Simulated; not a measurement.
# Doping TiC (Fm-3m) with electrons and holes

How do λ and ρ of TiC (Fm-3m) move with the band filling?

Calculated with an electronic-structure code; DFT PBE, scalar-relativistic, plane waves, PAW; PAW set soft_1.

Report form: the programs' logs are mostly left out.

### Step 1. The starting structure

The structure is cubic, space group Fm-3m (No. 225). Conventional cell: a = 4.319 Å, b = 4.319 Å, c = 4.319 Å, α = 90.00°, β = 90.00°, γ = 90.00°. Ti has 6 C at 2.16 Å nearest. C has 6 Ti at 2.16 Å nearest. Farther neighbours are not listed.

### Step 2. Relaxing cell and atoms

The structure is brought to rest under this functional.

input.yaml

```yaml
crystal:
  lattice:
    - [0.0, 2.1593, 2.1593]
    - [2.1593, 0.0, 2.1593]
    - [2.1593, 2.1593, 0.0]
  atoms:
    - { symbol: Ti, position: [0.0, 0.0, 0.0] }
    - { symbol: C, position: [0.5, 0.5, 0.5] }
kpoints:
  mp_grid: { grid: [12, 12, 12] }
hamiltonian:
  xc: pbe
  pseudopotentials: { kind: paw, paw: { folder: soft_1 } }
scf:
  occupations: { method: gaussian, width: 0.1 }
output:
  forces: true
  stress: true
  eigenvalues: true
relax:
  adjacent_minimum: "off"
  f_tol: 0.005
  max_steps: 80
  cell: { stress_tol: 0.05 }
```

Started as:

```console
$ dft run input.yaml --threads 8 --pin off --max-ram 20480MiB --backend cpu --events-out ev --progress --plain --runs-dir out
```

Wall time 1 s (8 threads of AMD EPYC 9B14 (Zen 4), shared host); peak memory 0.39 GiB; 4.9 s of CPU time.

Step by step:

| step | energy less that of the first step (eV) | largest force component (eV/Å) | pressure (GPa) | volume (Å³) |
| --- | --- | --- | --- | --- |
| 1 | 0.0000 | 0.0000 | 2.48 | 20.14 |
| 2 | -0.0012 | 0.0000 | 0.32 | 20.31 |
| 3 | -0.0012 | 0.0000 | 0.00 | 20.33 |
| 4 | -0.0015 | 0.0000 | 0.02 | 20.33 |

The log counts 1 steps on a newly chosen plane-wave basis, not all of them marked here; energy and pressure can jump at such steps.

| conventional cell, symmetrised | before | after | change |
| --- | --- | --- | --- |
| a (Å) | 4.319 | 4.333 | +0.3 % |
| b (Å) | 4.319 | 4.333 | +0.3 % |
| c (Å) | 4.319 | 4.333 | +0.3 % |
| volume (Å³/atom) | 10.07 | 10.17 | +1.0 % |

The relaxed structure:

```xyz
2
Lattice="0.0000 2.1663 2.1663 2.1663 0.0000 2.1663 2.1663 2.1663 0.0000" Properties=species:S:1:pos:R:3 pbc="T T T"
Ti    0.0000    0.0000    0.0000
C     2.1663    2.1663    2.1663
```

This step gave:

```
pressure          : 0.01732 GPa
volume per atom   : 10.17 Å³/atom
metallic on mesh  : yes
gap on the k-mesh : 0 eV
```

The largest force is now zero by symmetry and the largest stress component 0.017 GPa, small enough for phonons.

### Step 3. Coupling and resistivity: q 4×4×4, k 12×12×12, scattering 16×16×16

Phonons, couplings and the Boltzmann equation in one run.

input.yaml

```yaml
crystal:
  lattice:
    - [0.0, 2.1662575828, 2.1662575828]
    - [2.1662575828, 0.0, 2.1662575828]
    - [2.1662575828, 2.1662575828, 0.0]
  atoms:
    - { symbol: Ti, position: [0.0, 0.0, 0.0] }
    - { symbol: C, position: [0.5, 0.5, 0.5] }
kpoints:
  mp_grid: { grid: [12, 12, 12] }
hamiltonian:
  xc: pbe
  pseudopotentials: { kind: paw, paw: { folder: soft_1 } }
scf:
  occupations: { method: methfessel_paxton, width: 0.2 }
output:
  eigenvalues: true
phonons:
  method: dfpt
  qmesh: [4, 4, 4]
  temperatures: { t_max: 1000, t_step: 50 }
  qpath:
    path:
      - [[0.0, 0.0, 0.0], [0.5, 0.0, 0.5], [0.625, 0.25, 0.625]]
      - [[0.375, 0.375, 0.75], [0.0, 0.0, 0.0], [0.5, 0.5, 0.5], [0.5, 0.25, 0.75], [0.5, 0.0, 0.5]]
    npoints: 10
  electrical_resistivity:
    mesh: [16, 16, 16]
    temperatures: [50.0, 80.0, 100.0, 150.0, 200.0, 273.0, 300.0, 400.0, 500.0, 600.0]
  superconductivity: { mesh: [16, 16, 16], eliashberg_equations: false }
```

Elapsed: 83 s, on 8 threads; peak memory 3.2 GiB; 9.9 min of CPU time.

This step gave:

```
zero point energy                                                              : 0.1636 eV/cell
share of imaginary modes in the plain interpolation between solved wavevectors : 0
highest frequency, solved or plainly interpolated                              : 717.4 cm⁻¹
Debye temperature (second moment)                                              : 870 K
resistivity at 300 K                                                           : 14.26 μΩ cm
coupling constant λ                                                            : 0.2074
density of states at the Fermi level                                           : 0.1454 states/eV a spin and cell
log mean phonon energy ħω_log                                                  : 48.79 meV
transport coupling constant λ_tr                                               : 0.2202, 0.2202, 0.2202 (xx, yy, zz)
Drude plasma energy                                                            : 3.536, 3.536, 3.536 eV (xx, yy, zz)
resistivity times mean free path                                               : 24.17, 24.17, 24.17 × 10⁻¹⁶ Ω m² (xx, yy, zz)
second-moment phonon energy ħω₂                                                : 56.63 meV
coupling λ by branch                                                           : 0.0367, 0.0268, 0.0204, 0.0496, 0.0395, 0.0345 (branches by rank of frequency)
```

Solved on the 4×4×4 mesh alone; all other wavevectors are interpolated. The phonon branches at the labelled points (cm⁻¹):

| point | branch 1 | branch 2 | branch 3 | branch 4 | branch 5 | branch 6 |
| --- | --- | --- | --- | --- | --- | --- |
| Γ | 0 | 0 | 0 | 509 | 509 | 509 |
| halfway | 206 | 206 | 293 | 504 | 504 | 646 |
| X | 282 | 282 | 354 | 512 | 512 | 579 |
| halfway | 284 | 309 | 350 | 523 | 556 | 582 |
| U | 283 | 337 | 360 | 550 | 583 | 634 |
| jump to K | 283 | 337 | 360 | 550 | 583 | 634 |
| halfway | 205 | 223 | 335 | 530 | 565 | 662 |
| Γ | 0 | 0 | 0 | 509 | 509 | 509 |
| halfway | 184 | 184 | 303 | 534 | 534 | 650 |
| L | 254 | 254 | 448 | 565 | 565 | 717 |
| halfway | 277 | 295 | 410 | 569 | 582 | 683 |
| W | 325 | 325 | 345 | 573 | 573 | 638 |
| halfway | 299 | 316 | 346 | 538 | 580 | 583 |
| X | 282 | 282 | 354 | 512 | 512 | 579 |

The Eliashberg function α²F has structure finer than the step of the table below, so its rows give means over 2.5 meV, whole bins alone (the curve runs from 0.347 to 88.6 meV). Peaks (meV: height): α²F 35.09: 0.244, 62.87: 0.68; α²F tr 35.09: 0.217, 62.87: 0.740.

Table of Eliashberg function α²F by phonon energy; means over each step:

| phonon energy (meV) | α²F | α²F tr |
| --- | --- | --- |
| 2.5 | 1.2e-5 | 0 |
| 5.0 | 2.3e-4 | 6.9e-5 |
| 7.5 | 0.00111 | 4.9e-4 |
| 10.0 | 0.00239 | 0.00171 |
| 12.5 | 0.00491 | 0.00457 |
| 15.0 | 0.00760 | 0.00807 |
| 17.5 | 0.0102 | 0.0117 |
| 20.0 | 0.0122 | 0.0144 |
| 22.5 | 0.0133 | 0.0157 |
| 25.0 | 0.0154 | 0.0187 |
| 27.5 | 0.0222 | 0.0273 |
| 30.0 | 0.0357 | 0.0433 |
| 32.5 | 0.0647 | 0.0727 |
| 35.0 | 0.148 | 0.137 |
| 37.5 | 0.0581 | 0.0549 |
| 40.0 | 0.0416 | 0.0339 |
| 42.5 | 0.0383 | 0.0363 |
| 45.0 | 0.0394 | 0.0307 |
| 47.5 | 0.0186 | 0.0142 |
| 50.0 | 0.00508 | 0.00498 |
| 52.5 | 7.5e-5 | 9.5e-5 |
| 55.0 | 0 | 0 |
| 57.5 | 0 | 0 |
| 60.0 | 0 | 0 |
| 62.5 | 0.333 | 0.364 |
| 65.0 | 0.487 | 0.516 |
| 67.5 | 0.224 | 0.234 |
| 70.0 | 0.161 | 0.185 |
| 72.5 | 0.156 | 0.173 |
| 75.0 | 0.0979 | 0.119 |
| 77.5 | 0.0831 | 0.108 |
| 80.0 | 0.0903 | 0.108 |
| 82.5 | 0.0393 | 0.0376 |
| 85.0 | 0.0121 | 0.0145 |

Resistivity, by row:

| T (K) | ρ_xx (μΩ cm) | ρ_yy | ρ_zz | ρ by Ziman's lowest order, mean | ρ by relaxation times, mean | within 2 % of the coarser mesh |
| --- | --- | --- | --- | --- | --- | --- |
| 50 | 0.06697 | 0.06697 | 0.06697 | 0.1173 | 0.07839 | no |
| 80 | 0.4116 | 0.4116 | 0.4116 | 0.6002 | 0.4149 | yes |
| 100 | 0.8777 | 0.8777 | 0.8777 | 1.191 | 0.86 | no |
| 150 | 2.93 | 2.93 | 2.93 | 3.639 | 2.835 | no |
| 200 | 6.126 | 6.126 | 6.126 | 7.143 | 5.921 | no |
| 273 | 11.97 | 11.97 | 11.97 | 13.08 | 11.54 | no |
| 300 | 14.26 | 14.26 | 14.26 | 15.34 | 13.73 | no |
| 400 | 22.72 | 22.72 | 22.72 | 23.65 | 21.83 | no |
| 500 | 30.78 | 30.78 | 30.78 | 31.65 | 29.54 | no |
| 600 | 38.43 | 38.43 | 38.43 | 39.33 | 36.86 | no |

Some points of the scattering mesh along the symmetry lines, up to three branches each (those of largest λ), at most 39 rows; the frequencies are those of the scattering step, which can differ from the solved and plainly interpolated ones; single rows converge slowly. Mode couplings:

| q1 | q2 | q3 | branch | ħω (meV) | λ_q | half width (meV) |
| --- | --- | --- | --- | --- | --- | --- |
| 0.25 | 0 | 0.25 | 3 | 36.42 | 0.102 | 0.0617 |
| 0.25 | 0 | 0.25 | 4 | 62.65 | 0.183 | 0.327 |
| 0.25 | 0 | 0.25 | 5 | 62.65 | 0.183 | 0.327 |
| 0.4375 | 0 | 0.4375 | 1 | 34.8 | 0.182 | 0.101 |
| 0.4375 | 0 | 0.4375 | 4 | 63.79 | 0.215 | 0.4 |
| 0.4375 | 0 | 0.4375 | 5 | 63.79 | 0.215 | 0.4 |
| 0.375 | 0.375 | 0.75 | 3 | 44.45 | 0.0382 | 0.0345 |
| 0.375 | 0.375 | 0.75 | 4 | 67.48 | 0.0341 | 0.0709 |
| 0.375 | 0.375 | 0.75 | 6 | 78.22 | 0.0294 | 0.0821 |
| 0.125 | 0.125 | 0.25 | 3 | 30.84 | 0.0687 | 0.0298 |
| 0.125 | 0.125 | 0.25 | 4 | 63.03 | 0.0792 | 0.144 |
| 0.125 | 0.125 | 0.25 | 6 | 75.9 | 0.157 | 0.414 |
| 0.0625 | 0.0625 | 0.0625 | 4 | 62.81 | 0.266 | 0.479 |
| 0.0625 | 0.0625 | 0.0625 | 5 | 62.81 | 0.266 | 0.479 |
| 0.0625 | 0.0625 | 0.0625 | 6 | 63.35 | 0.486 | 0.89 |
| 0.3125 | 0.3125 | 0.3125 | 4 | 67.72 | 6.25e-7 | 1.31e-6 |
| 0.3125 | 0.3125 | 0.3125 | 5 | 67.72 | 6.25e-7 | 1.31e-6 |
| 0.3125 | 0.3125 | 0.3125 | 6 | 84.65 | 1.30e-6 | 4.24e-6 |
| 0.5 | 0.4375 | 0.5625 | 1 | 32.24 | 6.40e-8 | 3.04e-8 |
| 0.5 | 0.4375 | 0.5625 | 2 | 33.13 | 1.71e-7 | 8.59e-8 |
| 0.5 | 0.4375 | 0.5625 | 5 | 70.63 | 1.31e-7 | 2.98e-7 |
| 0.5 | 0.25 | 0.75 | 3 | 42.68 | 0.046 | 0.0383 |
| 0.5 | 0.25 | 0.75 | 4 | 70.79 | 0.0623 | 0.143 |
| 0.5 | 0.25 | 0.75 | 5 | 70.79 | 0.0623 | 0.143 |
| 0.5 | 0 | 0.5 | 1 | 35.36 | 0.176 | 0.1 |
| 0.5 | 0 | 0.5 | 4 | 63.93 | 0.209 | 0.391 |
| 0.5 | 0 | 0.5 | 5 | 63.93 | 0.209 | 0.391 |

The Eliashberg function α²F has structure finer than the step of the table below, so its rows give means over 2.5 meV, whole bins alone (the curve runs from 0.347 to 88.6 meV). Peaks (meV: height): α²F 35.09: 0.244, 62.87: 0.68; Ti 35.09: 0.242, 43.42: 0.079, 62.87: 0.0863; C 62.87: 0.594, 64.26: 0.561.

The Eliashberg function α²F by phonon energy; means over each step:

| phonon energy (meV) | α²F | Ti | C |
| --- | --- | --- | --- |
| 2.5 | 1.2e-5 | 1.2e-5 | 0 |
| 5.0 | 2.3e-4 | 2.0e-4 | 2.8e-5 |
| 7.5 | 0.00111 | 9.2e-4 | 1.9e-4 |
| 10.0 | 0.00239 | 0.00195 | 4.0e-4 |
| 12.5 | 0.00491 | 0.00409 | 8.0e-4 |
| 15.0 | 0.00760 | 0.00646 | 0.00111 |
| 17.5 | 0.0102 | 0.00887 | 0.00141 |
| 20.0 | 0.0122 | 0.0106 | 0.00152 |
| 22.5 | 0.0133 | 0.0118 | 0.00151 |
| 25.0 | 0.0154 | 0.0139 | 0.00148 |
| 27.5 | 0.0222 | 0.0204 | 0.00174 |
| 30.0 | 0.0357 | 0.0336 | 0.00204 |
| 32.5 | 0.0647 | 0.0625 | 0.00219 |
| 35.0 | 0.148 | 0.146 | 0.00193 |
| 37.5 | 0.0581 | 0.0570 | 9.9e-4 |
| 40.0 | 0.0416 | 0.0409 | 7.6e-4 |
| 42.5 | 0.0383 | 0.0377 | 6.0e-4 |
| 45.0 | 0.0394 | 0.0390 | 3.8e-4 |
| 47.5 | 0.0186 | 0.0184 | 1.3e-4 |
| 50.0 | 0.00508 | 0.00507 | 4.6e-6 |
| 52.5 | 7.5e-5 | 7.5e-5 | 0 |
| 55.0 | 0 | 0 | 0 |
| 57.5 | 0 | 0 | 0 |
| 60.0 | 0 | 0 | 0 |
| 62.5 | 0.333 | 0.0381 | 0.295 |
| 65.0 | 0.487 | 0.0259 | 0.461 |
| 67.5 | 0.224 | 0.0117 | 0.212 |
| 70.0 | 0.161 | 0.00753 | 0.153 |
| 72.5 | 0.156 | 0.00534 | 0.150 |
| 75.0 | 0.0979 | 0.00387 | 0.0941 |
| 77.5 | 0.0831 | 0.00398 | 0.0792 |
| 80.0 | 0.0903 | 0.00390 | 0.0864 |
| 82.5 | 0.0393 | 8.4e-4 | 0.0385 |
| 85.0 | 0.0121 | 1.5e-4 | 0.0119 |

λ by element:

| share in the modes' patterns | λ |
| --- | --- |
| Ti | 0.08739 |
| C | 0.12 |

λ by pair of elements:

| motions of the sites of | λ |
| --- | --- |
| Ti-Ti | 0.2406 |
| Ti-C | -0.2276 |
| C-C | 0.1944 |

Largest shares of lambda; single rows converge slowly. Strongest modes:

| q1 | q2 | q3 | star | branch | ħω (meV) | λ_q | half width (meV) |
| --- | --- | --- | --- | --- | --- | --- | --- |
| 0 | 0.0625 | 0.125 | 24 | 6 | 67.15 | 0.41 | 0.8442 |
| 0 | 0.0625 | -0.125 | 24 | 6 | 69.67 | 0.3969 | 0.8801 |
| 0.0625 | 0.4375 | -0.4375 | 48 | 1 | 35.52 | 0.191 | 0.11 |
| 0 | 0.0625 | -0.0625 | 12 | 6 | 64.55 | 0.7193 | 1.369 |
| 0.0625 | 0.375 | -0.5 | 48 | 1 | 34.67 | 0.1721 | 0.09447 |
| 0.0625 | 0.4375 | -0.4375 | 48 | 4 | 65.35 | 0.1511 | 0.2947 |
| 0.0625 | 0.375 | -0.5 | 48 | 4 | 65.38 | 0.1499 | 0.2926 |
| 0.0625 | 0.3125 | 0.4375 | 48 | 4 | 64.95 | 0.1444 | 0.2783 |

300 K. The cumulative share of the conductivity, along x by mean free path:

| mean free path (nm) | cumulative share of the conductivity, along x |
| --- | --- |
| 4.47 | 0.00251 |
| 5.01 | 0.00390 |
| 5.62 | 0.00604 |
| 6.31 | 0.00908 |
| 7.08 | 0.0145 |
| 7.94 | 0.0288 |
| 8.91 | 0.0456 |
| 10 | 0.0810 |
| 11.2 | 0.118 |
| 12.6 | 0.148 |
| 14.1 | 0.210 |
| 15.8 | 0.288 |
| 17.8 | 0.418 |
| 19.9 | 0.570 |
| 22.4 | 0.688 |
| 25.1 | 0.768 |
| 28.2 | 0.802 |
| 31.6 | 0.845 |
| 35.5 | 0.920 |
| 39.8 | 0.946 |
| 44.7 | 0.969 |

Resistivity by mesh:

| mesh | T (K) | mean rho (μΩ cm) |
| --- | --- | --- |
| 16x16x16 | 50 | 0.06697 |
| 16x16x16 | 300 | 14.26 |
| 16x16x16 | 600 | 38.43 |
| 8x8x8 | 50 | 0.05855 |
| 8x8x8 | 300 | 16.99 |
| 8x8x8 | 600 | 47.14 |
| 4x4x4 | 50 | 0.01644 |
| 4x4x4 | 300 | 19.4 |
| 4x4x4 | 600 | 48.73 |

No LO-TO term; unit eigenvectors of the mass-weighted matrix. Modes at Γ, with each element's share of the kinetic energy:

| mode | frequency (cm⁻¹) | symmetry | Ti % | C % |
| --- | --- | --- | --- | --- |
| 1 | 0.0 | T1u | 80 | 20 |
| 2 | 0.0 | T1u | 80 | 20 |
| 3 | 0.0 | T1u | 80 | 20 |
| 4 | 508.7 | T1u | 20 | 80 |
| 5 | 508.7 | T1u | 20 | 80 |
| 6 | 508.7 | T1u | 20 | 80 |

Displacements in mode 5 (508.7 cm⁻¹), the largest set to 1:
```
Ti1  0.00  0.10 -0.25
C2   0.00 -0.41  1.00
```

Harmonic. Thermo, by row:

| T (K) | F_vib (meV/atom) | S (J/mol-atom/K) | C_V (J/mol-atom/K) |
| --- | --- | --- | --- |
| 0 | 81.81 | 0 | 0 |
| 50 | 81.79 | 0.132 | 0.507 |
| 100 | 81.46 | 1.4 | 3.94 |
| 150 | 80.14 | 3.823 | 8.283 |
| 200 | 77.41 | 6.749 | 12.11 |
| 250 | 73.13 | 9.785 | 15.07 |
| 300 | 67.29 | 12.74 | 17.26 |
| 350 | 59.96 | 15.53 | 18.86 |
| 400 | 51.23 | 18.12 | 20.04 |
| 450 | 41.2 | 20.54 | 20.93 |
| 500 | 29.97 | 22.78 | 21.6 |
| 550 | 17.62 | 24.86 | 22.13 |
| 600 | 4.23 | 26.81 | 22.54 |
| 650 | -10.14 | 28.62 | 22.87 |
| 700 | -25.42 | 30.33 | 23.14 |
| 750 | -41.56 | 31.93 | 23.36 |
| 800 | -58.5 | 33.45 | 23.54 |
| 850 | -76.21 | 34.88 | 23.69 |
| 900 | -94.64 | 36.24 | 23.82 |
| 950 | -113.8 | 37.53 | 23.93 |
| 1000 | -133.5 | 38.76 | 24.03 |

By its own test the run is not converged in the mesh. λ = 0.207 and 14.3 μΩ cm at 300 K. The run's own test puts 19 % between its two finest meshes on the component of the resistivity at 300 K that moves most, so it is not converged. By the run's own test λ moves by 66 % between its two finest scattering meshes.

### Step 4. Coupling and resistivity: 0.1 holes added a cell on a uniform background

Added charge moves the Fermi level through the bands.

input.yaml, as its differences from that of step 3:

```diff
@@ -8,2 +8,3 @@
     - { symbol: C, position: [0.5, 0.5, 0.5] }
+total_charge: 0.1
 kpoints:
```

Run time: 1.9 min. Hardware: 8 threads; peak memory 4.2 GiB.

This step gave:

```
zero point energy                                 : 0.1635 eV/cell
highest frequency, solved or plainly interpolated : 712.1 cm⁻¹
Debye temperature (second moment)                 : 866 K
resistivity at 300 K                              : 9.897 μΩ cm
coupling constant λ                               : 0.1739
density of states at the Fermi level              : 0.1604 states/eV a spin and cell
log mean phonon energy ħω_log                     : 51.68 meV
transport coupling constant λ_tr                  : 0.1853, 0.1853, 0.1853 (xx, yy, zz)
Drude plasma energy                               : 3.868, 3.868, 3.868 eV (xx, yy, zz)
resistivity times mean free path                  : 21.77, 21.77, 21.77 × 10⁻¹⁶ Ω m² (xx, yy, zz)
second-moment phonon energy ħω₂                   : 59.00 meV
coupling λ by branch                              : 0.0225, 0.0211, 0.0246, 0.0284, 0.035, 0.0424 (branches by rank of frequency)
```

Some points of the scattering mesh along the symmetry lines, up to three branches each (those of largest λ), at most 39 rows; the frequencies are those of the scattering step, which can differ from the solved and plainly interpolated ones; single rows converge slowly. Mode couplings:

| q1 | q2 | q3 | branch | ħω (meV) | λ_q | half width (meV) |
| --- | --- | --- | --- | --- | --- | --- |
| 0.25 | 0 | 0.25 | 4 | 63.95 | 0.0938 | 0.193 |
| 0.25 | 0 | 0.25 | 5 | 63.95 | 0.0938 | 0.193 |
| 0.25 | 0 | 0.25 | 6 | 79.05 | 0.0819 | 0.258 |
| 0.4375 | 0 | 0.4375 | 1 | 35.21 | 0.146 | 0.091 |
| 0.4375 | 0 | 0.4375 | 2 | 35.21 | 0.146 | 0.091 |
| 0.4375 | 0 | 0.4375 | 6 | 73.67 | 0.139 | 0.379 |
| 0.375 | 0.375 | 0.75 | 2 | 42.7 | 0.0113 | 0.0103 |
| 0.375 | 0.375 | 0.75 | 3 | 44.55 | 0.0378 | 0.0378 |
| 0.375 | 0.375 | 0.75 | 6 | 76.9 | 0.0247 | 0.0736 |
| 0.125 | 0.125 | 0.25 | 3 | 30.52 | 0.101 | 0.0473 |
| 0.125 | 0.125 | 0.25 | 4 | 63.6 | 0.0985 | 0.201 |
| 0.125 | 0.125 | 0.25 | 6 | 72.71 | 0.243 | 0.646 |
| 0.0625 | 0.0625 | 0.0625 | 4 | 62.33 | 0.245 | 0.48 |
| 0.0625 | 0.0625 | 0.0625 | 5 | 62.33 | 0.245 | 0.48 |
| 0.0625 | 0.0625 | 0.0625 | 6 | 63.38 | 0.333 | 0.674 |
| 0.3125 | 0.3125 | 0.3125 | 3 | 44.69 | 0.00191 | 0.00192 |
| 0.3125 | 0.3125 | 0.3125 | 4 | 67.9 | 4.62e-4 | 0.00107 |
| 0.3125 | 0.3125 | 0.3125 | 6 | 83.52 | 0.0042 | 0.0148 |
| 0.5 | 0.4375 | 0.5625 | 3 | 53.91 | 4.50e-11 | 6.59e-11 |
| 0.5 | 0.4375 | 0.5625 | 5 | 70.29 | 2.26e-11 | 5.63e-11 |
| 0.5 | 0.4375 | 0.5625 | 6 | 86.82 | 2.56e-11 | 9.74e-11 |
| 0.5 | 0.25 | 0.75 | 1 | 40.94 | 0.0187 | 0.0158 |
| 0.5 | 0.25 | 0.75 | 4 | 70.74 | 0.0255 | 0.0644 |
| 0.5 | 0.25 | 0.75 | 5 | 70.74 | 0.0255 | 0.0644 |
| 0.5 | 0 | 0.5 | 1 | 35.82 | 0.164 | 0.106 |
| 0.5 | 0 | 0.5 | 2 | 35.82 | 0.164 | 0.106 |
| 0.5 | 0 | 0.5 | 6 | 73.2 | 0.261 | 0.706 |

By its own test the run is not converged in the mesh. λ = 0.174 and 9.90 μΩ cm at 300 K, against 0.207 and 14.3 in the neutral cell (-16.2 % and -30.6 %). The run's own test puts 41 % between its two finest meshes on the component of the resistivity at 300 K that moves most, more than that change; on the next coarser mesh the mean ρ changes by -17.7 % between the two runs, against -30.6 % on the finest.

### Step 5. Coupling and resistivity: 0.1 electrons added a cell on a uniform background

input.yaml, as its differences from that of step 4:

```diff
@@ -8,3 +8,3 @@
     - { symbol: C, position: [0.5, 0.5, 0.5] }
-total_charge: 0.1
+total_charge: -0.1
 kpoints:
```

It took 84 s on 8 threads; peak memory 3.3 GiB.

This step gave:

```yaml
zero_point_energy: 0.1627 eV/cell
highest_frequency_solved_or_plainly_interpolated: 718.5 cm⁻¹
debye_temperature_second_moment: 867 K
resistivity_at_300_k: 14.01 μΩ cm
coupling_constant_lambda: 0.2644
density_of_states_at_the_fermi_level: 0.1744 states/eV a spin and cell
log_mean_phonon_energy_omega_log: 47.37 meV
transport_coupling_constant_lambda_tr: 0.3015, 0.3015, 0.3015 (xx, yy, zz)
drude_plasma_energy: 4.149, 4.149, 4.149 eV (xx, yy, zz)
resistivity_times_mean_free_path: 18.03, 18.03, 18.03 × 10⁻¹⁶ Ω m² (xx, yy, zz)
second_moment_phonon_energy_omega: 55.91 meV
coupling_lambda_by_branch: 0.0481, 0.0409, 0.0337, 0.0451, 0.054, 0.0426 (branches by rank of frequency)
```

Resistivity, by row:

| T (K) | ρ_xx (μΩ cm) | ρ_yy | ρ_zz | ρ by Ziman's lowest order, mean | ρ by relaxation times, mean | within 2 % of the coarser mesh |
| --- | --- | --- | --- | --- | --- | --- |
| 50 | 0.06156 | 0.06156 | 0.06156 | 0.1242 | 0.0679 | no |
| 80 | 0.438 | 0.438 | 0.438 | 0.6886 | 0.4202 | no |
| 100 | 0.9521 | 0.9521 | 0.9521 | 1.339 | 0.8791 | no |
| 150 | 3.09 | 3.09 | 3.09 | 3.812 | 2.775 | no |
| 200 | 6.214 | 6.214 | 6.214 | 7.189 | 5.551 | no |
| 273 | 11.81 | 11.81 | 11.81 | 12.87 | 10.49 | no |
| 300 | 14.01 | 14.01 | 14.01 | 15.04 | 12.43 | no |
| 400 | 22.2 | 22.2 | 22.2 | 23.13 | 19.63 | no |
| 500 | 30.17 | 30.17 | 30.17 | 31.08 | 26.66 | no |
| 600 | 37.89 | 37.89 | 37.89 | 38.89 | 33.49 | no |

By its own test the run is not converged in the mesh. λ = 0.264 and 14.0 μΩ cm at 300 K, against 0.207 and 14.3 in the neutral cell (+27.5 % and -1.8 %). The run's own test puts 14 % between its two finest meshes on the component of the resistivity at 300 K that moves most, more than that change; on the next coarser mesh the mean ρ changes by -5.9 % between the two runs, against -1.8 % on the finest. By the run's own test λ moves by 10 % between its two finest scattering meshes.

(Continued in part 2 of 2.)

[Logs are printed without paths, hosts, clocks, repeated set-up lines and the standing remarks that a program may print on its own settings, such as how far it seeks lower states.]

[Hosts, paths, dates, database ids (printed as entryN), source tags and the programs' standing remarks are cut or masked in the printed files.]
